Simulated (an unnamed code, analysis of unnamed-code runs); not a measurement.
**The vacancy V_H in MgH2 (P4_2/mnm) at charge 0**

How does the lattice of MgH2 (P4_2/mnm) respond to V_H at charge 0, and which states lie at the filling edge? The model is a cell of 72 host atoms with 1 H taken out.

Calculated with the unnamed code; plane-wave PAW DFT, r2SCAN; relaxation and single points of a defect supercell.

### Step 1. Starting point

The cell holds 71 atoms: 24 Mg and 47 H. Its edges and angles: a = 8.970 Å, b = 8.970 Å, c = 8.990 Å, α = 90.0°, β = 90.0°, γ = 90.0°. It derives from MgH2 (space group P4_2/mnm). Nearest the centre at fractional (0.402, 0.598, 0.500): Mg25 at 1.93 Å, Mg67 at 1.94 Å, Mg61 at 1.94 Å, H47 at 2.48 Å, H34 at 2.74 Å, H32 at 2.74 Å, H27 at 2.74 Å, H28 at 2.74 Å.

Coordinates:

```xyz
71
Lattice="8.9700 0.0000 0.0000 0.0000 8.9700 0.0000 0.0000 0.0000 8.9896" Properties=species:S:1:pos:R:3 pbc="T T T"
Mg    2.2425    2.2425    1.4983
Mg    0.0000    0.0000    0.0000
H     3.1188    3.1188    0.0000
H     3.6087    0.8763    1.4983
H     1.3662    1.3662    0.0000
H     0.8763    3.6087    1.4983
Mg    2.2425    2.2425    4.4948
Mg    0.0000    0.0000    2.9965
H     3.1188    3.1188    2.9965
H     3.6087    0.8763    4.4948
H     1.3662    1.3662    2.9965
H     0.8763    3.6087    4.4948
Mg    2.2425    2.2425    7.4914
Mg    0.0000    0.0000    5.9931
H     3.1188    3.1188    5.9931
H     3.6087    0.8763    7.4914
H     1.3662    1.3662    5.9931
H     0.8763    3.6087    7.4914
Mg    2.2425    6.7275    1.4983
Mg    0.0000    4.4850    0.0000
H     3.1188    7.6038    0.0000
H     3.6087    5.3613    1.4983
H     1.3662    5.8512    0.0000
H     0.8763    8.0937    1.4983
Mg    2.2425    6.7275    4.4948
Mg    0.0000    4.4850    2.9965
H     3.1188    7.6038    2.9965
H     1.3662    5.8512    2.9965
H     0.8763    8.0937    4.4948
Mg    2.2425    6.7275    7.4914
Mg    0.0000    4.4850    5.9931
H     3.1188    7.6038    5.9931
H     3.6087    5.3613    7.4914
H     1.3662    5.8512    5.9931
H     0.8763    8.0937    7.4914
Mg    6.7275    2.2425    1.4983
Mg    4.4850    0.0000    0.0000
H     7.6038    3.1188    0.0000
H     8.0937    0.8763    1.4983
H     5.8512    1.3662    0.0000
H     5.3613    3.6087    1.4983
Mg    6.7275    2.2425    4.4948
Mg    4.4850    0.0000    2.9965
H     7.6038    3.1188    2.9965
H     8.0937    0.8763    4.4948
H     5.8512    1.3662    2.9965
H     5.3613    3.6087    4.4948
Mg    6.7275    2.2425    7.4914
Mg    4.4850    0.0000    5.9931
H     7.6038    3.1188    5.9931
H     8.0937    0.8763    7.4914
H     5.8512    1.3662    5.9931
H     5.3613    3.6087    7.4914
Mg    6.7275    6.7275    1.4983
Mg    4.4850    4.4850    0.0000
H     7.6038    7.6038    0.0000
H     8.0937    5.3613    1.4983
H     5.8512    5.8512    0.0000
H     5.3613    8.0937    1.4983
Mg    6.7275    6.7275    4.4948
Mg    4.4850    4.4850    2.9965
H     7.6038    7.6038    2.9965
H     8.0937    5.3613    4.4948
H     5.8512    5.8512    2.9965
H     5.3613    8.0937    4.4948
Mg    6.7275    6.7275    7.4914
Mg    4.4850    4.4850    5.9931
H     7.6038    7.6038    5.9931
H     8.0937    5.3613    7.4914
H     5.8512    5.8512    5.9931
H     5.3613    8.0937    7.4914
```

The host's dielectric constants go in as inputs: (4.16, 4.16, 4.21) for the electrons alone, (11.89, 11.89, 8.50) with the ions, from a response run on this crystal (DFPT, PBEsol) at that run's own cell.

The cell's shortest repeat is 9.0 Å.

The total moment is held at 1 μB.

### Step 2. Geometry, r2SCAN

Each atom starts 0.05 Å or so off its site in a random direction: a symmetric start keeps its symmetry, and would miss off-centre moves and Jahn–Teller distortions. Forces are taken at the zone centre alone. The electron count is odd, so at least one spin is unpaired; this run locks the moment at 1 μB.

The input, q0_M1.relax_smeared/input.yaml:

```yaml
crystal:
  lattice:
    - [4.48500494, 0.0, 0.0]
    - [0.0, 4.48500494, 0.0]
    - [0.0, 0.0, 2.99654123]
  atoms:
    - { symbol: Mg, position: [0.5, 0.5, 0.5] }
    - { symbol: Mg, position: [0.0, 0.0, 0.0] }
    - { symbol: H, position: [0.69539218, 0.69539218, 0.0] }
    - { symbol: H, position: [0.80460782, 0.19539218, 0.5] }
    - { symbol: H, position: [0.30460782, 0.30460782, 0.0] }
    - { symbol: H, position: [0.19539218, 0.80460782, 0.5] }
  supercell: [2, 2, 3]
  defects: [{ vacancy: 27 }]
basis:
  ecutwfc: 500
  xc_grid: 2
hamiltonian:
  xc: r2scan
kpoints:
  mp_grid: { grid: [1, 1, 1] }
magnetization:
  spin_polarized: true
  initial_magnetization: 1
  spin_locking: { lock_magnetization: hard }
scf:
  occupations: { method: fermi_dirac, width: 0.01 }
  max_iter: 80
output:
  forces: true
  charged_corrections: { epsilon: [4.16, 4.16, 4.21], static_epsilon: [11.89, 11.89, 8.5] }
relax:
  f_tol: 0.01
  max_steps: 80
  random_displacement: { amplitude: 0.05, seed: 8 }
checkpoint:
  write: "../q0_M1.relax_smeared.run"
  compress: false
  write_wavefunctions: true
  write_every: 100000
```

Command:

```console
$ dft run input.yaml --threads 4 --pin off --max-ram 7536MiB --backend cpu --events-out ev --progress --plain --runs-dir out
```

Numbers of over 12 decimals in the logs are rounded to 6 here.

The log of the run:

```text
[... repeated set-up lines and file paths are left out, and long positions are rounded to six places ...]
Warning: This run holds its total moment fixed (magnetization.spin_locking.lock_magnetization: hard) and mixes its density by anderson or broyden (scf.mixing.algorithm, typed or taken by auto). [...]
Engine: dft, aarch64-unknown-linux-gnu
Pseudopotentials: kind: paw
Pseudopotential: Mg, paw, valence charge 10, recommended cutoff 500 eV (meta_gga), Mg.paw
Pseudopotential: H, paw, valence charge 1, recommended cutoff 500 eV (meta_gga), H.paw
Functional definition: r2SCAN
  parameter k0 = 0.174
  parameter k1 = 0.065
  parameter a1 = 4.9479
  exchange = r2scan_x(k0 = k0, k1 = k1, a1 = a1)
  correlation = r2scan_c
Crystal: 71 atoms, lattice volume = 723.315 Å³
Basis set: ecut = 500 eV, 18333 PW (Γ), exchange–correlation on 144×144×144 points (8 copies of the dense FFT grid, shifted against one another)
Bands: 215, of which v1, the nominal top of the filled ones, is band 144 counted from 1 (143 counted from 0)
Symmetry: 1 space group operations
k-points: 1
Non-local potential: Mg, projectors of the file, l = 0: 3, l = 1: 2, l = 2: 1
Non-local potential: H, projectors of the file, l = 0: 2, l = 1: 1
PAW form: soft (Blöchl's): semilocal exchange-correlation on the pseudo side does not see the compensation charge
PAW frozen core: Mg, regenerated for the run's functional (the file was generated under x = pbe(κ = 0.804, μ = 0.219515), c = pbe(β = 0.066725))
PAW one-centre angular grid: Mg, 302 points (default); XC on 224 Gauss nodes
PAW one-centre angular grid: H, 302 points (default); XC on 160 Gauss nodes
Initial density: superposition of atomic densities (chi_scale 0.1, normalization cell, long waves kept (reshape's long-wave potential 0.02 eV rms))
Starting moments: Σ|m| = 1 μB on 71 of 71 sites
Initial wavefunctions: pseudopotential atomic-orbital guess
Functional: x = r2scan, c = r2scan; τ floored in thin density (d = 2e-4 eV/Å³)
SCF iter   1: F=—  HF=-47005.832973 eV  |F-HF|=—  |Δ(HF+E_count)|=         —  Δρ=4.06e-2 (↑4.03e-2 ↓4.06e-2)  dr2=4.29e1  dr2_τ=6.59e-2  dr2_m=4.76e-2  M=1.000 μB ∫|m|=1.039 μB  β_m=1.20  ethr=3.10e-3  ⟨swp⟩=6.0  Hψ=1696  notcnv=0  defer=30
preconditioner: auto → Resta (q_TF=auto, 2.339 Å⁻¹)  ε∞=2.4  [insulator: Δε(μ)=1.376 eV  Ē_g=11.306 eV  σ=0.010 eV  W_gap=1.00  n_scr=170 (ndim 8)  ℏωp=13.5 eV  f_vac=0.000  D(μ)=0.00/eV (n_scr^D=0)  ε∞_Penn≈2.4]
spin=Collinear: Resta preconditioning applied to the charge; magnetization (m = ρ↑ − ρ↓) channel mixes plain (no charge-response kernel on spin).
SCF iter   2: F=—  HF=-47003.107332 eV  |F-HF|=—  |Δ(HF+E_count)|=    2.73e0  Δρ=2.89e-2 (↑2.87e-2 ↓2.89e-2)  dr2=2.26e1  dr2_τ=7.60e-2  dr2_m=1.03e-3  M=1.000 μB ∫|m|=1.107 μB  β_m=1.20  ethr=3.10e-3  ⟨swp⟩=2.0  Hψ=507  notcnv=0  defer=133  κ⁻¹=1.0e0(r=1)
SCF iter   3: F=—  HF=-46999.100313 eV  |F-HF|=—  |Δ(HF+E_count)|=    4.01e0  Δρ=5.19e-3 (↑4.61e-3 ↓5.19e-3)  dr2=2.32e-1  dr2_τ=1.93e-2  dr2_m=6.43e-3  M=1.000 μB ∫|m|=1.150 μB  β_m=1.20  ethr=3.10e-3  ⟨swp⟩=4.5  Hψ=512  notcnv=0  defer=135  κ⁻¹=4.0e-3(r=2)
SCF iter   4: F=—  HF=-46999.289536 eV  |F-HF|=—  |Δ(HF+E_count)|=   1.89e-1  Δρ=3.31e-3 (↑3.31e-3 ↓3.23e-3)  dr2=1.20e-1  dr2_τ=4.32e-3  dr2_m=4.95e-4  M=1.000 μB ∫|m|=1.107 μB  β_m=1.20  ethr=8.08e-5  ⟨swp⟩=3.0  Hψ=502  notcnv=0  defer=133  κ⁻¹=1.3e-3(r=3)
SCF iter   5: F=—  HF=-46999.417913 eV  |F-HF|=—  |Δ(HF+E_count)|=   1.28e-1  Δρ=1.17e-3 (↑1.17e-3 ↓1.17e-3)  dr2=1.53e-2  dr2_τ=4.60e-4  dr2_m=6.14e-4  M=1.000 μB ∫|m|=1.086 μB  β_m=1.20  ethr=4.19e-5  ⟨swp⟩=4.5  Hψ=512  notcnv=0  defer=133  κ⁻¹=5.0e-4(r=4)
SCF iter   6: F=—  HF=-46999.437388 eV  |F-HF|=—  |Δ(HF+E_count)|=   1.95e-2  Δρ=2.51e-4 (↑2.24e-4 ↓2.51e-4)  dr2=9.26e-4  dr2_τ=1.21e-5  dr2_m=2.17e-5  M=1.000 μB ∫|m|=1.087 μB  β_m=1.20  ethr=5.32e-6  ⟨swp⟩=3.0  Hψ=505  notcnv=0  defer=133  κ⁻¹=4.0e-5(r=5)
SCF iter   7: F=—  HF=-46999.437899 eV  |F-HF|=—  |Δ(HF+E_count)|=   5.11e-4  Δρ=1.14e-4 (↑1.14e-4 ↓1.05e-4)  dr2=2.36e-4  dr2_τ=2.75e-6  dr2_m=2.51e-6  M=1.000 μB ∫|m|=1.090 μB  β_m=1.20  ethr=3.23e-7  ⟨swp⟩=2.0  Hψ=589  notcnv=0  defer=133  κ⁻¹=7.2e-6(r=6)
SCF iter   8: F=—  HF=-46999.437977 eV  |F-HF|=—  |Δ(HF+E_count)|=   7.77e-5  Δρ=4.10e-5 (↑3.96e-5 ↓4.10e-5)  dr2=2.89e-5  dr2_τ=6.56e-7  dr2_m=6.49e-7  M=1.000 μB ∫|m|=1.090 μB  β_m=1.20  ethr=8.23e-8  ⟨swp⟩=2.0  Hψ=585  notcnv=0  defer=133  κ⁻¹=9.5e-7(r=7)
SCF iter   9: F=—  HF=-46999.438015 eV  |F-HF|=—  |Δ(HF+E_count)|=   3.86e-5  Δρ=2.41e-5 (↑2.35e-5 ↓2.41e-5)  dr2=1.09e-5  dr2_τ=1.84e-7  dr2_m=3.69e-8  M=1.000 μB ∫|m|=1.089 μB  β_m=1.20  ethr=1.01e-8  ⟨swp⟩=2.0  Hψ=393  notcnv=0  defer=133  κ⁻¹=1.2e-7(r=8)
SCF iter  10: F=—  HF=-46999.438026 eV  |F-HF|=—  |Δ(HF+E_count)|=   1.12e-5  Δρ=8.63e-6 (↑8.40e-6 ↓8.63e-6)  dr2=1.39e-6  dr2_τ=1.87e-8  dr2_m=7.69e-8  M=1.000 μB ∫|m|=1.089 μB  β_m=1.20  ethr=8.71e-10  ⟨swp⟩=2.0  Hψ=1214  notcnv=0  κ⁻¹=4.1e-8(r=8)
SCF iter  11: F=—  HF=-46999.438027 eV  |F-HF|=—  |Δ(HF+E_count)|=   6.57e-7  Δρ=3.14e-6 (↑2.93e-6 ↓3.14e-6)  dr2=1.84e-7  dr2_τ=1.33e-9  dr2_m=8.40e-9  M=1.000 μB ∫|m|=1.089 μB  β_m=1.20  ethr=4.86e-10  ⟨swp⟩=3.5  Hψ=874  notcnv=0  κ⁻¹=2.2e-6(r=8)
SCF iter  12: F=-46999.438027 eV  HF=-46999.438027 eV  |F-HF|=6.90e-8  |Δ(HF+E_count)|=   3.04e-8  Δρ=1.88e-6 (↑1.88e-6 ↓1.77e-6)  dr2=5.45e-8  dr2_τ=8.66e-10  dr2_m=5.72e-10  M=1.000 μB ∫|m|=1.089 μB  ethr=6.41e-11  ⟨swp⟩=3.0  Hψ=757  notcnv=0
SCF 1 converged in 12 iterations: F = -46999.438027 eV  dr2 = 5.45e-8
  greatest PAW one-centre occupation: 1.000 electrons in one spin orbital (limit 2), on the Mg atom at site 60 (counted from 0), in its partial waves of l = 0
relax step   1: F+E_penalty+E_count = -46999.43802715 eV  Δ(F+E_penalty+E_count) = +0.000e0 eV  max|allowed force component| = 4.776e-1 eV/Å  Δτ_max = 0.0000 Å  (12 SCF iters, dr2 threshold 2.50e-6 eV, accepted)
[... the SCF cycles and remarks between the steps are left out from here to the last step ...]
relax step   2: F+E_penalty+E_count = -46999.49553363 eV  Δ(F+E_penalty+E_count) = -5.751e-2 eV  max|allowed force component| = 4.517e-1 eV/Å  Δτ_max = 0.1381 Å  (9 SCF iters, dr2 threshold 1.43e-5 eV, accepted)
relax step   3: F+E_penalty+E_count = -46999.83611894 eV  Δ(F+E_penalty+E_count) = -3.406e-1 eV  max|allowed force component| = 2.131e-2 eV/Å  Δτ_max = 0.0997 Å  (8 SCF iters, dr2 threshold 1.28e-5 eV, accepted)
relax step   4: F+E_penalty+E_count = -46999.83611912 eV  Δ(F+E_penalty+E_count) = -1.791e-7 eV  max|allowed force component| = 2.125e-2 eV/Å  Δτ_max = 0.0000 Å  (5 SCF iters, accepted)
SCF iter   1: F=—  HF=-46999.835091 eV  |F-HF|=—  |Δ(HF+E_count)|=         —  Δρ=2.72e-4 (↑2.72e-4 ↓2.71e-4)  dr2=1.62e-3  dr2_τ=3.32e-4  dr2_m=2.30e-6  M=1.000 μB ∫|m|=1.091 μB  β_m=1.20  ethr=7.45e-6  ⟨swp⟩=6.0  Hψ=1023  notcnv=0  defer=132
SCF iter   2: F=—  HF=-46999.836949 eV  |F-HF|=—  |Δ(HF+E_count)|=   1.86e-3  Δρ=1.96e-4 (↑1.94e-4 ↓1.96e-4)  dr2=8.87e-4  dr2_τ=1.90e-6  dr2_m=1.34e-7  M=1.000 μB ∫|m|=1.090 μB  β_m=1.20  ethr=5.66e-7  ⟨swp⟩=2.0  Hψ=792  notcnv=0  defer=132  κ⁻¹=1.0e0(r=1)
SCF iter   3: F=—  HF=-46999.836854 eV  |F-HF|=—  |Δ(HF+E_count)|=   9.46e-5  Δρ=7.32e-5 (↑7.32e-5 ↓7.12e-5)  dr2=1.29e-4  dr2_τ=3.06e-7  dr2_m=2.04e-7  M=1.000 μB ∫|m|=1.090 μB  β_m=1.20  ethr=3.09e-7  ⟨swp⟩=2.0  Hψ=372  notcnv=0  defer=132  κ⁻¹=3.1e-1(r=2)
SCF iter   4: F=—  HF=-46999.836845 eV  |F-HF|=—  |Δ(HF+E_count)|=   8.73e-6  Δρ=1.49e-5 (↑1.49e-5 ↓1.32e-5)  dr2=7.28e-6  dr2_τ=1.81e-8  dr2_m=4.63e-8  M=1.000 μB ∫|m|=1.090 μB  β_m=1.20  ethr=4.49e-8  ⟨swp⟩=2.0  Hψ=391  notcnv=0  defer=132  κ⁻¹=2.7e-3(r=3)
SCF iter   5: F=—  HF=-46999.837208 eV  |F-HF|=—  |Δ(HF+E_count)|=   3.62e-4  Δρ=9.18e-6 (↑6.21e-6 ↓9.18e-6)  dr2=1.30e-6  dr2_τ=6.23e-9  dr2_m=7.05e-8  M=1.000 μB ∫|m|=1.090 μB  β_m=1.20  ethr=2.54e-9  ⟨swp⟩=2.0  Hψ=391  notcnv=0  defer=132  κ⁻¹=1.5e-3(r=4)
SCF iter   6: F=—  HF=-46999.837208 eV  |F-HF|=—  |Δ(HF+E_count)|=   5.57e-7  Δρ=3.62e-6 (↑3.62e-6 ↓3.05e-6)  dr2=1.60e-7  dr2_τ=1.38e-9  dr2_m=6.03e-9  M=1.000 μB ∫|m|=1.090 μB  β_m=1.20  ethr=4.54e-10  ⟨swp⟩=2.0  Hψ=392  notcnv=0  defer=132  κ⁻¹=2.1e-4(r=5)
SCF iter   7: F=-46999.837208 eV  HF=-46999.837208 eV  |F-HF|=4.55e-8  |Δ(HF+E_count)|=   1.48e-7  Δρ=1.79e-6 (↑1.68e-6 ↓1.79e-6)  dr2=6.11e-8  dr2_τ=4.23e-10  dr2_m=1.90e-10  M=1.000 μB ∫|m|=1.090 μB  ethr=3.48e-11  ⟨swp⟩=4.0  Hψ=1012  notcnv=0
SCF 5 converged in 7 iterations: F = -46999.837208 eV  dr2 = 6.11e-8
relax step   5: F+E_penalty+E_count = -46999.83720830 eV  Δ(F+E_penalty+E_count) = -1.089e-3 eV  max|allowed force component| = 1.738e-3 eV/Å  Δτ_max = 0.0091 Å  (7 SCF iters, accepted)
NSCF: frozen V_eff on 1 k-points
the band table was solved once a step of the walk had ended and its energy, with any forces and stress, was formed, with the checks that follow a solve (1989 applications of the Hamiltonian). They found nothing against the state; [...]
iter 1 solved again at ethr=2.13e-11 eV; its pass at ethr=3.10e-3 eV (dr2=6.11e-8 eV) is discarded
SCF iter   1: F=—  HF=-46999.837208 eV  |F-HF|=—  |Δ(HF+E_count)|=         —  Δρ=1.79e-6 (↑1.68e-6 ↓1.79e-6)  dr2=6.11e-8  dr2_τ=4.22e-10  dr2_m=1.90e-10  M=1.000 μB ∫|m|=1.090 μB  β_m=1.20  ethr=2.13e-11  ⟨swp⟩=1.0  Hψ=1200  notcnv=0
SCF iter   2: F=-46999.837208 eV  HF=-46999.837208 eV  |F-HF|=2.98e-8  |Δ(HF+E_count)|=   2.34e-8  Δρ=1.29e-6 (↑1.29e-6 ↓1.27e-6)  dr2=3.36e-8  dr2_τ=2.22e-10  dr2_m=1.25e-11  M=1.000 μB ∫|m|=1.090 μB  ethr=2.13e-11  ⟨swp⟩=2.5  Hψ=726  notcnv=0
SCF 6 converged in 2 iterations: F = -46999.837208 eV  dr2 = 3.36e-8
NSCF: frozen V_eff on 1 k-points
the band table was solved once a step of the walk had ended and its energy, with any forces and stress, was formed, with the checks that follow a solve (1435 applications of the Hamiltonian). They found nothing against the state; [...]
SCF converged after 2 iterations
Stability not checked: this state was not tested for a lower state beside it, because the mixer in use, unlike msr1, does not test its closes by its own steps (another_mixer; see scf.mixing.algorithm and scf.lower_state_search)
Magnetization: 1.0000 μB (144.0000 up, 143.0000 down)
Absolute magnetization: 1.0893 μB (∫|ρ↑−ρ↓|, with the PAW one-centre terms)
Spin contamination: 0.0025 ħ² per cell (⟨S²⟩ above its minimum at these occupations)
Per-site moments (μB) at R_I (Å): [(0.000875717, 0.797471), (0.000340658, 0.796475), (0.00184306, 0.799382), [... 68 left out ...]
Free energy (F): -46999.837208 eV
Harris-Foulkes:  -46999.837208 eV  (|F-HF|=2.98e-8)
Internal energy: -46999.837208 eV  (E = F + TS)
E sigma→0 (E₀):  -46999.837208 eV
Fermi energy:    4.889176 (↑ 5.470932, ↓ 3.463224) eV
--- Per-component energies (eV) ---
  E_band       = -9357.103947
  E_kinetic    = 2490.608957
  E_local      = -41328.379399  (includes V_loc(G=0)·N_el)
  E_nonlocal   = 2360.583321
  E_hartree    = 14833.159484
  E_xc         = -1099.246051
  E_vxc        = -1561.218548  (∫ρ·V_xc dr)
  E_paw        = -7133.971359  (= ΣΔE_a)
  E_vpaw       = -1069.897813  (= ΣTr[D̂ρ^β])
  E_aug_tail   = -0.022585  (compensation charges beyond the density's cutoff)
  E_vtau       = 84.902754  (kinetic-family band-sum trace: ∫τ·v_τ [+ j·A + Jᵃ·Aᵃ] dr)
  E_ewald      = -17121.940582
  E_core_change = -0.628996  (= ΣΔE_core)
  E_smearing   = -0.000000  (= −TS)
  E_closure    = 0.000000  (closes the sum)
  Σ components = -46999.837208   (vs F -46999.837208, Δ=0.00e0)
--- Forces (eV/Å), atoms counted from 1 ---
  atom   1  Mg    -0.00021036    -0.00026805     0.00005486
  atom   2  Mg     0.00098334    -0.00079827    -0.00029807
  [... 12 atoms left out ...]
  atom  15  H     -0.00034624     0.00027597    -0.00053621
  [... 9 atoms left out ...]
  atom  25  Mg     0.00085787    -0.00142747    -0.00002956
  [... 1 atom left out ...]
  atom  27  H      0.00044880     0.00014163    -0.00080831
  atom  28  H      0.00014408    -0.00040097    -0.00026887
  [... 3 atoms left out ...]
  atom  32  H      0.00033195     0.00042150     0.00086994
  [... 1 atom left out ...]
  atom  34  H     -0.00009611    -0.00043782     0.00051248
  [... 12 atoms left out ...]
  atom  47  H     -0.00156823     0.00052236    -0.00000687
  [... 13 atoms left out ...]
  atom  61  Mg    -0.00028198     0.00049939    -0.00111016
  [... 2 atoms left out ...]
  atom  64  H      0.00009869     0.00005245    -0.00008593
  [... 2 atoms left out ...]
  atom  67  Mg    -0.00096937     0.00113732     0.00108406
  [... 4 atoms left out ...]
  max |Σ_I F_I| component: 1.22e-2 eV/Å
--- Band table (eV) ---
  k-point 0 ↑: bands = ["-74.7077", "-74.6699", "-74.6687", "-74.6425", [... 207 left out ...] "14.4899", "14.4907", "14.5196", "14.5259"]
  k-point 0 ↓: bands = ["-74.6937", "-74.6547", "-74.6537", "-74.6403", [... 207 left out ...] "14.5060", "14.5168", "14.5353", "14.5638"]
--- Relaxed structure (5 steps of the walk, 5 accepted, 0 SCFs on fresh bases) ---
  F+E_penalty+E_count = -46999.83720830 eV   max|allowed force component| = 1.738e-3 eV/Å
  atoms:
    - { symbol: Mg, position: [0.248969, 0.249746, 0.166245] }
    - { symbol: Mg, position: [-0.000217, -0.000182, -0.000276] }
    [... 12 atoms left out ...]
    - { symbol: H, position: [0.346177, 0.348504, 0.666951] }
    [... 9 atoms left out ...]
    - { symbol: Mg, position: [0.249507, 0.750120, 0.499709] }
    [... 1 atom left out ...]
    - { symbol: H, position: [0.347760, 0.847113, 0.333424] }
    - { symbol: H, position: [0.152496, 0.651864, 0.333402] }
    [... 3 atoms left out ...]
    - { symbol: H, position: [0.347761, 0.847097, 0.666005] }
    [... 1 atom left out ...]
    - { symbol: H, position: [0.152508, 0.651853, 0.665993] }
    [... 12 atoms left out ...]
    - { symbol: H, position: [0.595394, 0.404318, 0.499698] }
    [... 13 atoms left out ...]
    - { symbol: Mg, position: [0.499446, 0.500181, 0.331419] }
    [... 2 atoms left out ...]
    - { symbol: H, position: [0.651071, 0.653500, 0.332495] }
    [... 2 atoms left out ...]
    - { symbol: Mg, position: [0.499494, 0.500140, 0.668011] }
    [... 4 atoms left out ...]
```

The job ended after 85 s (4 threads of Arm Neoverse V2, shared host; peak memory 1.7 GiB).

Relaxation path:

| step | energy less that of the first step (eV) | largest force component (eV/Å) |
| --- | --- | --- |
| 1 | 0.0000 | 0.4776 |
| 2 | -0.0575 | 0.4517 |
| 3 | -0.3981 | 0.0213 |
| 4 | -0.3981 | 0.0212 |
| 5 | -0.3992 | 0.0017 |

The atoms that moved most (Å, from the sites as typed, ahead of the random displacement, the mean shift of all atoms taken out):

| atom | dx | dy | dz | length |
| --- | --- | --- | --- | --- |
| H47 | -0.015 | 0.016 | 0.000 | 0.022 |
| H65 | 0.007 | 0.017 | 0.000 | 0.019 |
| H12 | -0.017 | -0.007 | 0.000 | 0.019 |
| Mg67 | 0.001 | -0.001 | 0.015 | 0.015 |
| Mg61 | 0.001 | -0.001 | -0.015 | 0.015 |
| Mg7 | 0.000 | 0.013 | 0.000 | 0.013 |
| Mg60 | -0.013 | 0.000 | 0.000 | 0.013 |
| H33 | 0.003 | -0.003 | 0.010 | 0.011 |

The largest force component ends at 0.0017 eV/Å, within the tolerance of 0.01 eV/Å. The energy fell by 0.40 eV, counted from the randomly displaced start.

The atoms nearest to the centre after the run:

| atom | distance (Å) |
| --- | --- |
| Mg25 | 1.936 |
| Mg67 | 1.951 |
| Mg61 | 1.955 |
| H47 | 2.451 |
| H32 | 2.733 |
| H70 | 2.735 |
| H34 | 2.736 |
| H27 | 2.736 |
| H64 | 2.738 |
| H28 | 2.739 |
| H15 | 2.739 |
| H9 | 2.742 |

(Part 1 of 2 ends here.)

[Logs are printed without paths, hosts, clocks, repeated set-up lines and the standing remarks that a program may print on its own settings, such as how far it seeks lower states.]

[Hosts, paths, dates, database ids (printed as entryN), source tags and the programs' standing remarks are cut or masked in the printed files.]

[A defect's name tells the site on which it was built; relaxed atoms can leave that site.]

[For some hosts the program warned that the k-mesh of the response run may be too coarse for force constants and the static dielectric constant; such warnings are not shown here.]
